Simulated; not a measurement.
## Magnetic state of EuP2Rh2 from several starts

Wanted: the moments of EuP2Rh2 and the energy of each order that was tried.

Main program and level: unnamed code; PBEsol with U = 6 eV on Eu f; plane-wave spin-polarised DFT, collinear, default PAW files, self-consistent single point.

### 1. Set-up

It takes space group I4/mmm (No. 139, tetragonal). The conventional cell has a = 4.022 Å, b = 4.022 Å, c = 9.912 Å, α = 90.00°, β = 90.00°, γ = 90.00°. Nearest to Eu lie 8 P at 3.07 Å and 8 Rh at 3.19 Å. P has 1 P at 2.29 Å and 4 Rh at 2.41 Å and 4 Eu at 3.07 Å nearest. Rh has 4 P at 2.41 Å and 4 Rh at 2.84 Å and 4 Eu at 3.19 Å nearest. Farther neighbours are not listed.

### 2. Order 1, typed as ferro +

The density is converged from the given moments; the state reached depends on that start.

All moments start parallel, the simplest order.

input.yaml

```yaml
crystal:
  lattice:
    - [-2.01094095, 2.01094095, 4.95597432]
    - [2.01094095, -2.01094095, 4.95597432]
    - [2.01094095, 2.01094095, -4.95597432]
  atoms:
    - { symbol: Eu, position: [0.0, 0.0, 0.0], spin: 7.0 }
    - { symbol: P, position: [0.61562179, 0.61562179, 0.0] }
    - { symbol: P, position: [0.38437821, 0.38437821, 0.0] }
    - { symbol: Rh, position: [0.75, 0.25, 0.5] }
    - { symbol: Rh, position: [0.25, 0.75, 0.5] }
magnetization:
  spin_polarized: true
kpoints:
  mp_grid: { grid: [12, 12, 12] }
hamiltonian:
  xc: pbesol
  hubbard:
    sites: [{ species: Eu, l: f, u_eff: 6.0 }]
    projectors: ortho-atomic
scf:
  occupations: { method: fermi_dirac, width: 0.1 }
  lower_state_search: "off"
checkpoint:
  write: ground.run
  compress: false
  write_wavefunctions: false
  write_every: 100000
```

Launch:

```bash
$ dft run input.yaml --threads 4 --pin off --max-ram 8192MiB --backend cpu --events-out ev --progress --plain --runs-dir out
```

Numbers of over 12 decimals in the logs are rounded to 6 here.

The program printed:

```text
basis.fft_grid_basis auto: the FFT boxes are laid along the combinations [[1, 0, 1], [0, 1, 1], [0, 0, 1]] of the cell's own vectors, 4.022, 4.022 and 5.714 Å long. The dense box has 27×27×40 points. Along the cell's own vectors, as sized, it would have 40×40×40, 2.19 times as many. Of the 16 symmetry operations that the crystal satisfies within crystal.symmetry.tolerance (time reversal apart; of a slab, those that k [...]
Engine: dft, aarch64-unknown-linux-gnu
Pseudopotentials: kind: paw
Pseudopotential: Eu, paw, valence charge 17, recommended cutoff 420 eV (normal), Eu.paw
Pseudopotential: P, paw, valence charge 5, recommended cutoff 420 eV (normal), P.paw
Pseudopotential: Rh, paw, valence charge 17, recommended cutoff 420 eV (normal), Rh.paw
Functional definition: PBEsol
  exchange = pbesol_x
  correlation = pbesol_c
Crystal: 5 atoms, lattice volume = 80.166 Å³
Basis set: ecut = 420 eV, 1621 PW (Γ), FFT grids on a1+a3, a2+a3, a3
Bands: 41, of which v1, the nominal top of the filled ones, is band 31 counted from 1 (30 counted from 0)
Symmetry: 16 space group operations
Space group: I4/mmm (ITA 139), of the structure as read, at distance tolerance 4.3e-5 Å
Magnetic group: BNS 139.531 (UNI 1191), of the structure as read, at distance tolerance 4.3e-5 Å
k-points: 163 of 1728
Non-local potential: Eu, projectors of the file, l = 0: 3, l = 1: 2, l = 2: 2, l = 3: 3
Non-local potential: P, projectors of the file, l = 0: 2, l = 1: 2, l = 2: 2
Non-local potential: Rh, projectors of the file, l = 0: 3, l = 1: 2, l = 2: 2, l = 3: 1
PAW form: soft (Blöchl's): semilocal exchange-correlation on the pseudo side does not see the compensation charge
PAW frozen core: Eu, regenerated for the run's functional, and the local potential with it (the file was generated under x = pbe(κ = 0.804, μ = 0.219515), c = pbe(β = 0.066725))
PAW frozen core: P, regenerated for the run's functional, and the local potential with it (the file was generated under x = pbe(κ = 0.804, μ = 0.219515), c = pbe(β = 0.066725))
PAW frozen core: Rh, regenerated for the run's functional, and the local potential with it (the file was generated under x = pbe(κ = 0.804, μ = 0.219515), c = pbe(β = 0.066725))
PAW one-centre angular grid: Eu, 590 points (default); XC on 64 Gauss nodes
PAW one-centre angular grid: P, 110 points (default); XC on 64 Gauss nodes
PAW one-centre angular grid: Rh, 590 points (default); XC on 64 Gauss nodes
Initial density: superposition of atomic densities (chi_scale 0.1, normalization cell)
Starting moments: Σ|m| = 7 μB on 1 of 5 sites
Initial wavefunctions: pseudopotential atomic-orbital guess
Functional: x = pbesol(κ = 0.804, μ = 0.123457), c = pbesol(β = 0.046)
SCF iter   1: F=—  HF=-22827.069288 eV  |F-HF|=—  |Δ(HF+E_count)|=         —  Δρ=2.33e-1 (↑2.33e-1 ↓1.80e-1)  dr2=1.58e1  dr2_m=2.93e1  M=7.312 μB ∫|m|=7.578 μB  β_m=1.00  ethr=3.10e-3  ⟨swp⟩=6.3  Hψ=51426  notcnv=0  defer=1
preconditioner: auto → Kerker (q_TF=auto, 2.607 Å⁻¹)  [metal: Δε(μ)=0.005 eV  Ē_g=9.956 eV  σ=0.100 eV  W_gap=0.01  n_scr=32 (ndim 8)  ℏωp=27.2 eV  f_vac=0.000  D(μ)=1.95/eV (n_scr^D=10)]
spin=Collinear: Kerker preconditioning applied to the charge; magnetization (m = ρ↑ − ρ↓) channel mixes plain (no charge-response kernel on spin).
SCF iter   2: F=—  HF=-22818.758420 eV  |F-HF|=—  |Δ(HF+E_count)|=    8.31e0  Δρ=4.28e-2 (↑4.28e-2 ↓2.67e-2)  dr2=2.31e0  dr2_m=4.98e-1  M=7.077 μB ∫|m|=7.295 μB  β_m=1.00  ethr=3.10e-3  ⟨swp⟩=3.1  Hψ=31071  notcnv=0  defer=952
SCF iter   3: F=—  HF=-22821.366400 eV  |F-HF|=—  |Δ(HF+E_count)|=    2.61e0  Δρ=1.19e-2 (↑1.19e-2 ↓8.92e-3)  dr2=2.56e-1  dr2_m=8.61e-3  M=7.007 μB ∫|m|=7.167 μB  β_m=1.00  ethr=3.10e-3  ⟨swp⟩=3.8  Hψ=23326  notcnv=0  defer=960
SCF iter   4: F=—  HF=-22823.941317 eV  |F-HF|=—  |Δ(HF+E_count)|=    2.57e0  Δρ=5.08e-3 (↑5.08e-3 ↓4.97e-3)  dr2=7.52e-2  dr2_m=2.39e-3  M=6.994 μB ∫|m|=7.136 μB  β_m=1.00  ethr=4.20e-4  ⟨swp⟩=2.6  Hψ=26028  notcnv=0  defer=857
SCF iter   5: F=—  HF=-22825.615365 eV  |F-HF|=—  |Δ(HF+E_count)|=    1.67e0  Δρ=5.82e-3 (↑5.82e-3 ↓2.83e-3)  dr2=1.12e-2  dr2_m=1.12e-2  M=6.954 μB ∫|m|=7.093 μB  β_m=0.30  ethr=1.23e-4  ⟨swp⟩=2.7  Hψ=23476  notcnv=0  defer=857
SCF iter   6: F=—  HF=-22826.267808 eV  |F-HF|=—  |Δ(HF+E_count)|=   6.52e-1  Δρ=3.12e-3 (↑1.57e-3 ↓3.12e-3)  dr2=6.75e-3  dr2_m=3.13e-3  M=6.971 μB ∫|m|=7.106 μB  β_m=1.00  ethr=1.83e-5  ⟨swp⟩=2.2  Hψ=24360  notcnv=0  defer=856
SCF iter   7: F=—  HF=-22826.604577 eV  |F-HF|=—  |Δ(HF+E_count)|=   3.37e-1  Δρ=3.35e-3 (↑3.35e-3 ↓8.90e-4)  dr2=5.19e-3  dr2_m=3.15e-3  M=6.948 μB ∫|m|=7.085 μB  β_m=0.30  ethr=1.11e-5  ⟨swp⟩=2.4  Hψ=22183  notcnv=0  defer=856
SCF iter   8: F=—  HF=-22826.725457 eV  |F-HF|=—  |Δ(HF+E_count)|=   1.21e-1  Δρ=1.97e-3 (↑1.97e-3 ↓9.03e-4)  dr2=1.17e-3  dr2_m=1.46e-3  M=6.953 μB ∫|m|=7.088 μB  β_m=0.30  ethr=8.51e-6  ⟨swp⟩=2.0  Hψ=19813  notcnv=0  defer=860
SCF iter   9: F=—  HF=-22826.784182 eV  |F-HF|=—  |Δ(HF+E_count)|=   5.87e-2  Δρ=1.01e-3 (↑6.92e-4 ↓1.01e-3)  dr2=1.05e-4  dr2_m=5.10e-4  M=6.959 μB ∫|m|=7.093 μB  β_m=1.00  ethr=1.91e-6  ⟨swp⟩=2.4  Hψ=20167  notcnv=0  defer=860
SCF iter  10: F=—  HF=-22826.816072 eV  |F-HF|=—  |Δ(HF+E_count)|=   3.19e-2  Δρ=4.45e-4 (↑4.45e-4 ↓3.60e-4)  dr2=3.32e-4  dr2_m=2.43e-5  M=6.961 μB ∫|m|=7.095 μB  β_m=1.00  ethr=1.72e-7  ⟨swp⟩=3.0  Hψ=22344  notcnv=0  defer=860
SCF iter  11: F=—  HF=-22826.829233 eV  |F-HF|=—  |Δ(HF+E_count)|=   1.32e-2  Δρ=5.31e-4 (↑5.31e-4 ↓1.32e-4)  dr2=1.30e-4  dr2_m=7.84e-5  M=6.957 μB ∫|m|=7.091 μB  β_m=0.30  ethr=1.72e-7  ⟨swp⟩=2.5  Hψ=20686  notcnv=0  defer=860
Mixer restart at iter 11: flushing history
spin-set hold released at iteration 11 (settled: charge residual and site-moment steps within their bounds): the magnetisation degrees of freedom join the quasi-Newton model from the next iteration; the mixer history was flushed
SCF iter  12: F=—  HF=-22826.835413 eV  |F-HF|=—  |Δ(HF+E_count)|=   6.18e-3  Δρ=1.91e-4 (↑1.03e-4 ↓1.91e-4)  dr2=1.62e-5  dr2_m=1.29e-5  M=6.960 μB ∫|m|=7.093 μB  β_m=0.65  ethr=1.72e-7  ⟨swp⟩=2.0  Hψ=19800  notcnv=0  defer=860
SCF iter  13: F=—  HF=-22826.842524 eV  |F-HF|=—  |Δ(HF+E_count)|=   7.11e-3  Δρ=1.95e-3 (↑1.95e-3 ↓2.95e-4)  dr2=2.75e-3  dr2_m=7.72e-4  M=6.951 μB ∫|m|=7.085 μB  β_m=0.47  ethr=2.66e-8  ⟨swp⟩=3.0  Hψ=31434  notcnv=0  defer=860
SCF iter  14: F=—  HF=-22826.841767 eV  |F-HF|=—  |Δ(HF+E_count)|=   7.57e-4  Δρ=1.80e-4 (↑1.80e-4 ↓1.24e-4)  dr2=2.21e-6  dr2_m=1.69e-5  M=6.959 μB ∫|m|=7.092 μB  β_m=0.73  ethr=2.66e-8  ⟨swp⟩=3.0  Hψ=29922  notcnv=0  defer=860
SCF iter  15: F=—  HF=-22826.841774 eV  |F-HF|=—  |Δ(HF+E_count)|=   7.82e-6  Δρ=9.76e-5 (↑9.76e-5 ↓3.53e-5)  dr2=4.27e-6  dr2_m=3.01e-6  M=6.959 μB ∫|m|=7.092 μB  β_m=0.87  ethr=3.63e-9  ⟨swp⟩=2.1  Hψ=21228  notcnv=0  defer=860
SCF iter  16: F=—  HF=-22826.841774 eV  |F-HF|=—  |Δ(HF+E_count)|=   9.39e-8  Δρ=1.15e-5 (↑1.15e-5 ↓7.58e-6)  dr2=3.04e-7  dr2_m=6.57e-9  M=6.959 μB ∫|m|=7.092 μB  β_m=0.70  ethr=3.63e-9  ⟨swp⟩=2.0  Hψ=18036  notcnv=0  defer=860
SCF iter  17: F=-22826.841774 eV  HF=-22826.841774 eV  |F-HF|=8.99e-9  |Δ(HF+E_count)|=   6.30e-8  Δρ=2.21e-6 (↑1.16e-6 ↓2.21e-6)  dr2=1.30e-8  dr2_m=1.21e-9  M=6.959 μB ∫|m|=7.092 μB  ethr=1.64e-10  ⟨swp⟩=11.1  Hψ=55742  notcnv=0
SCF 1 converged in 17 iterations: F = -22826.841774 eV  dr2 = 1.30e-8
  greatest PAW one-centre occupation: 1.000 electrons in one spin orbital (limit 2), on the Eu atom at site 0 (counted from 0), in its partial waves of l = 0
SCF converged after 17 iterations
Magnetization: 6.9590 μB (33.9795 up, 27.0205 down)
Absolute magnetization: 7.0923 μB (∫|ρ↑−ρ↓|, with the PAW one-centre terms)
Spin contamination: 0.1734 ħ² per cell (⟨S²⟩ above its minimum at these occupations)
Per-site moments (μB) at R_I (Å): [(6.821518, 1.264780), (-0.014308, 0.945481), (-0.014308, 0.945481), (-0.015148, 0.994970), (-0.015148, 0.994970)]
Free energy (F): -22826.841774 eV
Harris-Foulkes:  -22826.841774 eV  (|F-HF|=8.99e-9)
Internal energy: -22826.744776 eV  (E = F + TS)
E sigma→0 (E₀):  -22826.793275 eV
Entropy (-TS):   -0.096998 eV (-19.400 meV/atom)
Fermi energy:    16.633796 eV
--- Per-component energies (eV) ---
  E_band       = -192.575361
  E_kinetic    = 1654.997532
  E_local      = -6100.074684  (includes V_loc(G=0)·N_el)
  E_nonlocal   = 1256.614655
  E_hartree    = 2344.897483
  E_xc         = -745.625836
  E_vxc        = -888.341738  (∫ρ·V_xc dr)
  E_hubbard    = 0.400305  (on-site DFT+U / exact-exchange correction)
  E_vhub       = -19.901214  (the Hubbard potential's part of the band-sum identity)
  E_paw        = -14445.323355  (= ΣΔE_a)
  E_vpaw       = -785.664967  (= ΣTr[D̂ρ^β])
  E_aug_tail   = 0.001715  (compensation charges beyond the density's cutoff)
  E_ewald      = -6793.864014
  E_core_change = 1.231423  (= ΣΔE_core)
  E_smearing   = -0.096998  (= −TS)
  E_closure    = -0.000000  (closes the sum)
  Σ components = -22826.841774   (vs F -22826.841774, Δ=0.00e0)
Occupation matrices written to <dir>
```

Run time: 25 s. Hardware: 4 threads of Arm Neoverse V2, shared host; peak memory 1.1 GiB; 94 s of CPU time.

Site moment by atom:

```
atom  site moment (μB)
 Eu1              6.82
  P2             -0.01
  P3             -0.01
 Rh4             -0.02
 Rh5             -0.02
```

The run ends ferromagnetic, with moments up to 6.82 μB.

### 3. Order 2, typed as antiferro q=(0,0,1/2) +−

Wavevectors q are in fractions of the reciprocal vectors of the first cell as typed.

Now an order with opposed moments, at the same cutoff and smearing.

The cell is doubled to 10 atoms to hold this order.

input.yaml, the sections that differ from step 2:

```yaml
crystal:
  lattice:
    - [-2.01094095, 2.01094095, 4.95597432]
    - [2.01094095, -2.01094095, 4.95597432]
    - [4.0218819, 4.0218819, -9.91194864]
  atoms:
    - { symbol: Eu, position: [0.0, 0.0, 0.0], spin: 7.0 }
    - { symbol: Eu, position: [0.0, 0.0, 0.5], spin: -7.0 }
    - { symbol: P, position: [0.61562179, 0.61562179, 0.0] }
    - { symbol: P, position: [0.61562179, 0.61562179, 0.5] }
    - { symbol: P, position: [0.38437821, 0.38437821, 0.0] }
    - { symbol: P, position: [0.38437821, 0.38437821, 0.5] }
    - { symbol: Rh, position: [0.75, 0.25, 0.25] }
    - { symbol: Rh, position: [0.75, 0.25, 0.75] }
    - { symbol: Rh, position: [0.25, 0.75, 0.25] }
    - { symbol: Rh, position: [0.25, 0.75, 0.75] }
kpoints:
  mp_grid: { grid: [12, 12, 6] }
# magnetization, hamiltonian, scf, checkpoint: as in step 2
```

The program printed:

```text
[...]
Crystal: 10 atoms, lattice volume = 160.331 Å³
Basis set: ecut = 420 eV, 3211 PW (Γ), FFT grids on a1+a2+a3, a2, −a1+a2
Bands: 82, of which v1, the nominal top of the filled ones, is band 61 counted from 1 (60 counted from 0)
Symmetry: 8 space group operations
[...]
k-points: 154 of 864
[...]
Starting moments: Σ|m| = 14 μB on 2 of 10 sites
Starting magnetic order: antiferromagnet; a translation exchanges its spin sublattices: spin-degenerate at every k-point
[...]
SCF iter   1: F=—  HF=-45654.285328 eV  |F-HF|=—  |Δ(HF+E_count)|=         —  Δρ=2.08e-1 (↑2.08e-1 ↓2.08e-1)  dr2=3.20e1  dr2_m=5.86e1  M=0.000 μB ∫|m|=15.091 μB  β_m=1.00  ethr=3.10e-3  ⟨swp⟩=5.9  Hψ=48343  notcnv=0  defer=134
[...]
SCF iter   9: F=—  HF=-45653.566038 eV  |F-HF|=—  |Δ(HF+E_count)|=   1.20e-1  Δρ=9.85e-4 (↑9.85e-4 ↓9.85e-4)  dr2=1.12e-4  dr2_m=1.39e-3  M=0.000 μB ∫|m|=14.183 μB  β_m=0.30  ethr=3.10e-7  ⟨swp⟩=3.0  Hψ=21509  notcnv=0  defer=1282
[...]
spin-set hold released at iteration 9 (site moments contracting): the magnetisation degrees of freedom join the quasi-Newton model from the next iteration; the mixer history was flushed
SCF iter  10: F=—  HF=-45653.625373 eV  |F-HF|=—  |Δ(HF+E_count)|=   5.93e-2  Δρ=8.59e-4 (↑8.59e-4 ↓8.59e-4)  dr2=7.81e-5  dr2_m=1.05e-3  M=0.000 μB ∫|m|=14.183 μB  β_m=0.65  ethr=9.20e-8  ⟨swp⟩=3.0  Hψ=20393  notcnv=0  defer=1282
[...]
SCF iter  16: F=-45653.685664 eV  HF=-45653.685664 eV  |F-HF|=6.26e-9  |Δ(HF+E_count)|=   3.62e-8  Δρ=1.22e-6 (↑1.22e-6 ↓1.22e-6)  dr2=9.19e-9  dr2_m=4.95e-10  M=0.000 μB ∫|m|=14.183 μB  ethr=8.20e-11  ⟨swp⟩=15.5  Hψ=64354  notcnv=0
SCF 1 converged in 16 iterations: F = -45653.685664 eV  dr2 = 9.19e-9
[...]
SCF converged after 16 iterations
Magnetization: 0.0000 μB (61.0000 up, 61.0000 down)
Absolute magnetization: 14.1819 μB (∫|ρ↑−ρ↓|, with the PAW one-centre terms)
[...]
Per-site moments (μB) at R_I (Å): [(6.820187, 1.264780), (-6.820187, 1.264780), (-0.000917892, 0.945481), (0.000917892, 0.945481), (-0.000917892, 0.945481), (0.000917892, 0.945481), (-1.7149386061262943e-16, 0.994970), (-1.136717884343026e-17, 0.994970), (1.1680205824788497e-16, 0.994970), (7.121630343493258e-17, 0.994970)]
Free energy (F): -45653.685664 eV
[...]
Internal energy: -45653.490361 eV  (E = F + TS)
E sigma→0 (E₀):  -45653.588012 eV
Entropy (-TS):   -0.195304 eV (-19.530 meV/atom)
Fermi energy:    16.635078 eV
[...]
Occupation matrices written to <dir>
```

The job ended after 63 s (4 threads; peak memory 3 GiB; 4.2 min of CPU time).

Site moment by atom:

```
atom  site moment (μB)
 Eu1              6.82
 Eu2             -6.82
  P3              0.00
  P4              0.00
  P5              0.00
  P6              0.00
 Rh7              0.00
 Rh8              0.00
 Rh9              0.00
Rh10              0.00
```

The run ends antiferromagnetic, with moments up to 6.82 μB, 0.212 meV an atom below the first run in free energy.

### 4. Start 3: antiferro q=(1/2,1/2,1/2) +−

A self-consistent run from these starting moments shows which magnetic state they lead to.

The cell is doubled to 10 atoms to hold this order.

This run holds the same structure in another cell (a 5.714 → 11.428 Å, b 5.714 → 9.912 Å, c 11.428 → 4.022 Å, α 138.8 → 90.0°, β 138.8 → 69.4°, γ 59.7 → 29.8°).

input.yaml, the sections that differ from step 3:

```yaml
crystal:
  lattice:
    - [-4.0218819, 4.0218819, 9.91194864]
    - [0.0, 0.0, 9.91194864]
    - [0.0, 4.0218819, 0.0]
  atoms:
    - { symbol: Eu, position: [0.0, 0.0, 0.0], spin: 7.0 }
    - { symbol: Eu, position: [0.5, 0.0, 0.0], spin: -7.0 }
    - { symbol: P, position: [0.0, 0.61562179, 0.0] }
    - { symbol: P, position: [0.5, 0.61562179, 0.0] }
    - { symbol: P, position: [0.0, 0.38437821, 0.0] }
    - { symbol: P, position: [0.5, 0.38437821, 0.0] }
    - { symbol: Rh, position: [0.0, 0.25, 0.5] }
    - { symbol: Rh, position: [0.5, 0.25, 0.5] }
    - { symbol: Rh, position: [0.5, 0.75, 0.5] }
    - { symbol: Rh, position: [0.0, 0.75, 0.5] }
kpoints:
  mp_grid: { grid: [6, 12, 12] }
# magnetization, hamiltonian, scf, checkpoint: as in step 3
```

The program printed:

```text
[...]
Crystal: 10 atoms, lattice volume = 160.331 Å³
Basis set: ecut = 420 eV, 3161 PW (Γ)
Bands: 82, of which v1, the nominal top of the filled ones, is band 61 counted from 1 (60 counted from 0)
Symmetry: 16 space group operations
[...]
k-points: 100 of 864
[...]
Starting moments: Σ|m| = 14 μB on 2 of 10 sites
[...]
Free energy (F): -45653.692559 eV
[...]
Internal energy: -45653.496521 eV  (E = F + TS)
E sigma→0 (E₀):  -45653.594540 eV
Entropy (-TS):   -0.196037 eV (-19.604 meV/atom)
Fermi energy:    16.634227 eV
[...]
Occupation matrices written to <dir>
[key lines of the parts left out:]
SCF converged after 17 iterations
Magnetization: 0.0000 μB (61.0000 up, 61.0000 down)
```

Elapsed: 42 s, on 4 threads; peak memory 2.2 GiB.

[end of part 1 of 2]

[Logs and program files are shortened in this print: banners, set-up blocks, solver, clock and traceback lines can be left out without a mark of their own.]

[Logs are printed without paths, hosts, clocks, repeated set-up lines and the standing remarks that a program may print on its own settings, such as how far it seeks lower states.]

[Hosts, paths, dates, database ids (printed as entryN), source tags and the programs' standing remarks are cut or masked in the printed files.]

[Where a cell is said to come from a database of computed structures, the database is the Materials Project.]
